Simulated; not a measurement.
# The self-interstitial P_i (6-fold void) in BP (F-43m) at charge −3, part 2 of 2

One charge state (−3) of a self-interstitial in BP (F-43m), run in a cell of 54 host atoms with 1 P put in.

Plane-wave PAW DFT, r2SCAN; relaxation and single points of a defect supercell at fixed charge in a uniform background.

So far. Step 2 (Relaxing the atoms, r2SCAN): Among the atoms that came to bonding distance: P50–P8 2.45 Å (from 3.21).

## Step 3: Single point on the relaxed structure

Level of this step: plane-wave PAW DFT, r2SCAN; single point of a charged defect supercell on the structure relaxed with r2SCAN; PAW set soft_1.

This run also reports how far each state near the gap is spread, and the spin density at the nuclei.

qm3_M2.point/input.yaml reads:

```yaml
crystal:
  checkpoint: "../qm3_M2.relax.run"
  host: checkpoint
total_charge: -3
basis:
  ecutwfc: 500
  xc_grid: 2
hamiltonian:
  xc: r2scan
  pseudopotentials: { kind: paw, paw: { folder: soft_1 } }
kpoints:
  mp_grid: { grid: [2, 2, 2], shift: [0.5, 0.5, 0.5] }
magnetization:
  spin_polarized: true
  initial_magnetization: 2
  spin_locking: { lock_magnetization: hard }
scf:
  occupations: { method: fixed }
  max_iter: 100
output:
  forces: true
  eigenvalues: true
  charged_corrections:
    epsilon: 9.31
    static_epsilon: 9.42
    defect_position: [0.791667, 0.125, 0.291667]
  eigenstates: { localisation: true }
  populations: true
  efg: {}
checkpoint:
  read: "../qm3_M2.relax.run"
  write: "../qm3_M2.point.run"
  compress: false
  write_wavefunctions: false
  write_every: 100000
```

Launch:

```
$ dft run input.yaml --threads 4 --pin off --max-ram 7536MiB --backend cpu --events-out ev --progress --plain --runs-dir out
```

Numbers of over 12 decimals in the logs are rounded to 6 here.

The program printed:

```text
[...]
crystal.checkpoint: the structure is that of <dir>, a `relax` run, at its step 11: its result, under r2scan at a charge of -3 e; 55 atoms read, 0 with a starting moment; crystal.structure_sha256 for this input is
[...]
Crystal: 55 atoms, lattice volume = 630.129 Å³
Basis set: ecut = 500 eV, 16049 PW (Γ), exchange–correlation on 144×144×144 points (8 copies of the dense FFT grid, shifted against one another)
Bands: 168, of which v1, the nominal top of the filled ones, is band 112 counted from 1 (111 counted from 0)
Symmetry: 1 space group operations
[...]
k-points: 4 of 8 (time reversal used)
[...]
Stability of the state it starts from, as read at its close in the collinear treatment: not read, because the mixer in use, unlike msr1, does not test its closes by its own steps (another_mixer); its run was given moments
Starting moments: Σ|m| = 2 μB on 55 of 55 sites; this step starts from the density that it was given
[...]
SCF iter   1: F=—  HF=-25468.227196 eV  |F-HF|=—  |Δ(HF+E_count)|=         —  Δρ=2.78e-7 (↑2.76e-7 ↓2.78e-7)  dr2=1.83e-9  dr2_τ=9.90e-12  dr2_m=9.51e-12  M=2.000 μB ∫|m|=2.020 μB  β_m=1.20  ethr=2.59e-12  ⟨swp⟩=3.4  Hψ=3157  notcnv=0
[...]
SCF iter   2: F=-25468.227196 eV  HF=-25468.227196 eV  |F-HF|=2.40e-10  |Δ(HF+E_count)|=  3.20e-10  Δρ=2.09e-7 (↑2.09e-7 ↓2.08e-7)  dr2=1.06e-9  dr2_τ=5.41e-12  dr2_m=1.38e-13  M=2.000 μB ∫|m|=2.020 μB  ethr=1.00e-12  ⟨swp⟩=1.8  Hψ=1386  notcnv=0
SCF 1 converged in 2 iterations: F = -25468.227196 eV  dr2 = 1.06e-9
[...]
this state was not tested for a lower state beside it, because the mixer in use, unlike msr1, does not test its closes by its own steps (another_mixer; see scf.mixing.algorithm and scf.lower_state_search)
SCF converged after 2 iterations
Magnetization: 2.0000 μB (113.0000 up, 111.0000 down)
Absolute magnetization: 2.0209 μB (∫|ρ↑−ρ↓|, with the PAW one-centre terms)
[...]
Per-site moments (μB) at R_I (Å): [(0.021650, 0.770800), (0.014751, 0.806655), (0.027818, 0.770061), [... 52 left out ...]
Free energy (F): -25468.227196 eV
[...]
Internal energy: -25468.227196 eV  (E = F + TS)
E sigma→0 (E₀):  -25468.227196 eV
Fermi energy:    11.508936 (↑ 11.865000, ↓ 10.333881) eV
[...]
--- Forces (eV/Å), atoms counted from 1 ---
  atom   1  B     -0.00348897    -0.00051233    -0.00091488
  atom   2  P      0.00121421    -0.00010544     0.00173655
  atom   3  B      0.00103416    -0.00060500     0.00002746
  [... 3 atoms left out ...]
  atom   7  B     -0.00038741    -0.00144501     0.00105791
  [... 12 atoms left out ...]
  atom  20  P      0.00160415     0.00044662     0.00104671
  [... 17 atoms left out ...]
  atom  38  P      0.00263039     0.00122488     0.00007223
  atom  39  B     -0.00054652     0.00049835    -0.00018806
  [... 2 atoms left out ...]
  atom  42  P      0.00146013     0.00244305    -0.00122924
  atom  43  B     -0.00089872    -0.00114267     0.00192091
  [... 1 atom left out ...]
  atom  45  B     -0.00256400    -0.00050059    -0.00242456
  [... 4 atoms left out ...]
  atom  50  P      0.00275506     0.00093375    -0.00281508
  [... 4 atoms left out ...]
  atom  55  P     -0.00245980    -0.00204355    -0.00156374
  max |Σ_I F_I| component: 2.33e-3 eV/Å
--- PAW observables at the nuclei: V_zz in 10²¹ V/m², potentials from the cell's mean, atoms counted from 1 ---
  [... 4 lines on atoms farther from the defect left out ...]
  atom   3  B  V_zz =    +0.372656   η = 0.4645   by run symmetry: allowed
            electrostatic potential = -327.008658 V   contact ρ = 485.535105 e/Å³   contact ρ_s (e/Å³): all electrons +0.312781, valence +0.305154
  [... 6 lines on atoms farther from the defect left out ...]
  atom   7  B  V_zz =    -0.098971   η = 0.6045   by run symmetry: allowed
[...]
atom  20  P  V_zz =    -1.578806   η = 0.5582   by run symmetry: allowed
[...]
atom  38  P  V_zz =    +1.256001   η = 0.4950   by run symmetry: allowed
[...]
atom  39  B  V_zz =    -0.400146   η = 0.8308   by run symmetry: allowed
[...]
atom  42  P  V_zz =    +0.936826   η = 0.4070   by run symmetry: allowed
[...]
atom  43  B  V_zz =    -0.040591   η = 0.8120   by run symmetry: allowed
[...]
atom  45  B  V_zz =    +0.139418   η = 0.1020   by run symmetry: allowed
[...]
atom  50  P  V_zz =    -5.555552   η = 0.3624   by run symmetry: allowed
[...]
atom  55  P  V_zz =    -5.538862   η = 0.4337   by run symmetry: allowed
[...]
--- Charged-cell corrections in eV (Makov–Payne, q = -3.000 e, ε = 9.310 of the electrons, 9.420 with the ions) ---
[...]
E_corr1          = +2.344829  (monopole, q²α_M/2εL)
  F Makov-Payne    = n/a  (the rows are of the electrons' constant alone; dft place-levels tells what screens the charge)
[...]
--- Band table (eV; the first three rows and the last of 8) ---
[...]
[... further k-points left out ...]
--- Löwdin populations: 55 sites ---
  site symbol       q [e]    m [muB]
     0      B      3.7098     0.0572
     1      P      4.3325     0.0364
     2      B      3.7162     0.0705
  [... 3 atoms left out ...]
     6      B      3.6732     0.0210
  [... 12 atoms left out ...]
    19      P      4.2680     0.0234
  [... 17 atoms left out ...]
    37      P      4.2752     0.0500
    38      B      3.7470     0.0518
  [... 2 atoms left out ...]
    41      P      4.3389     0.0145
    42      B      3.6746     0.0250
  [... 1 atom left out ...]
    44      B      3.6849     0.0421
  [... 4 atoms left out ...]
    49      P      4.7230     0.0407
  [... 4 atoms left out ...]
    54      P      4.7292     0.0734
  spilling = 0.011030 (of n_electrons = 224.000000)
```

It took 26 s on 4 threads of Intel Xeon 6975P-C (Granite Rapids), shared host; peak memory 3 GiB; 98 s of CPU time.

From eigenstates.tsv, first k-point; energies on the run's zero. The participation number counts the atoms that a state is spread over, of 55; bands count from 0.

```tsv
spin	band	energy (eV)	occupation	participation	largest share on	share
down	105	8.369	1.00	52.1	P14	0.03
down	106	8.746	1.00	19.2	P50	0.16
down	107	9.050	1.00	37.8	P55	0.08
down	108	9.214	1.00	51.5	B27	0.04
down	109	9.505	1.00	14.0	P55	0.23
down	110	9.871	1.00	11.2	P50	0.24
down	111	11.153	0.00	52.1	P50	0.03
down	112	11.320	0.00	51.5	P30	0.03
down	113	11.364	0.00	50.9	P30	0.03
down	114	11.545	0.00	51.4	P2	0.03
down	115	11.621	0.00	44.8	P24	0.04
up	107	9.006	1.00	36.6	P55	0.09
up	108	9.171	1.00	51.9	B27	0.04
up	109	9.445	1.00	14.9	P55	0.22
up	110	9.791	1.00	11.0	P50	0.25
up	111	11.034	1.00	50.9	P50	0.04
up	112	11.215	1.00	51.9	P30	0.03
up	113	11.284	0.00	50.8	P30	0.03
up	114	11.456	0.00	50.6	P2	0.04
up	115	11.542	0.00	45.7	P24	0.04
up	116	11.593	0.00	43.0	P10	0.04
up	117	11.659	0.00	52.6	P50	0.03
```

Under r2SCAN at the first k-point of a 2×2×2 shifted mesh, the highest filled state is spin up, spread over 52 of 55 atoms, and the lowest empty one, 0.06 eV below it, is spin down, spread over 52 of 55 atoms.

Valence electrons by atom (Löwdin), nearest atoms first, with the excess over far atoms of the same element, which can also hold differences between inequivalent host sites (the log counts sites from 0):

```tsv
atom	distance from the centre (Å)	electrons	excess
P55	0.78	4.729	0.409
B3	1.94	3.716	0.032
B45	1.95	3.685	0.001
B39	1.96	3.747	0.063
P20	1.98	4.268	-0.052
P38	2.00	4.275	-0.045
P50	2.75	4.723	0.403
P42	2.87	4.339	0.019
```

The atoms' spheres hold 0.60 of the 2 μB, none over 0.03 μB.

Contact couplings A = (2/3) μ0 ge μB gN μN ρs / (2S h), for each element's most abundant magnetic isotope:

```tsv
atom	isotope	distance from the centre (Å)	contact spin density (e/Å³)	A (MHz)
P38	31P	2.00	0.738	99.0
P26	31P	3.77	0.697	93.6
P4	31P	4.39	0.675	90.6
P55	31P	0.78	0.670	89.8
P2	31P	4.89	0.625	83.9
P30	31P	4.35	0.565	75.8
P50	31P	2.75	0.532	71.3
P52	31P	2.99	0.447	60.0
P54	31P	4.42	0.366	49.1
P46	31P	4.33	0.354	47.5
```

## Step 4: Outcome

* charge: −3
* total moment: 2.00 μB, locked in the input
* energy over the lowest state of this charge, uncorrected: 0.39 eV
* energy gained in the first finished relaxation of this state as set up: 7.16 eV, from the start as set up
* largest displacement from the places given at the start: 1.02 Å
* neighbours of P55: B 1.85, B 1.90, P 1.99, P 2.44, P 2.48, B 2.66 Å
* highest filled state at the first k-point: spin up, spread over 52 of 55 atoms
* lowest empty state at the first k-point: 0.06 eV below it, spin down, spread over 52 of 55 atoms

At charge −3 the cell relaxes by 7.16 eV from its start (a figure that depends in part on that start) in its first finished relaxation; after the last one (r2SCAN) atoms stand up to 1.02 Å from the places given at the start; at the first k-point the highest filled state is spread over 52 of 55 atoms and the lowest empty one lies 0.06 eV below it. Another run of this charge, with another spin or start, lies 0.39 eV lower under r2SCAN at a 2×2×2 shifted mesh, so this is not the ground state. The energy fell by 7.159 eV from the randomly displaced start; against the sites as typed, P50 ends farthest off, by 1.02 Å, once the mean shift is taken out. P55 ends 0.78 Å from where it was put, so the defect's name tells the start alone. Under r2SCAN the spin or a carrier reads as spread out; as far as it is, those hyperfine couplings shrink as the cell grows and aren't those of a centre alone. What this leaves open: r2SCAN makes the gap too small and tends to spread out bound carriers.

[Logs are printed without paths, hosts, clocks, repeated set-up lines and the standing remarks that a program may print on its own settings, such as how far it seeks lower states.]

[Hosts, paths, dates, database ids (printed as entryN), source tags and the programs' standing remarks are cut or masked in the printed files.]

[A defect's name tells the site on which it was built; relaxed atoms can leave that site.]

[For some hosts the program warned that the k-mesh of the response run may be too coarse for force constants and the static dielectric constant; such warnings are not shown here.]
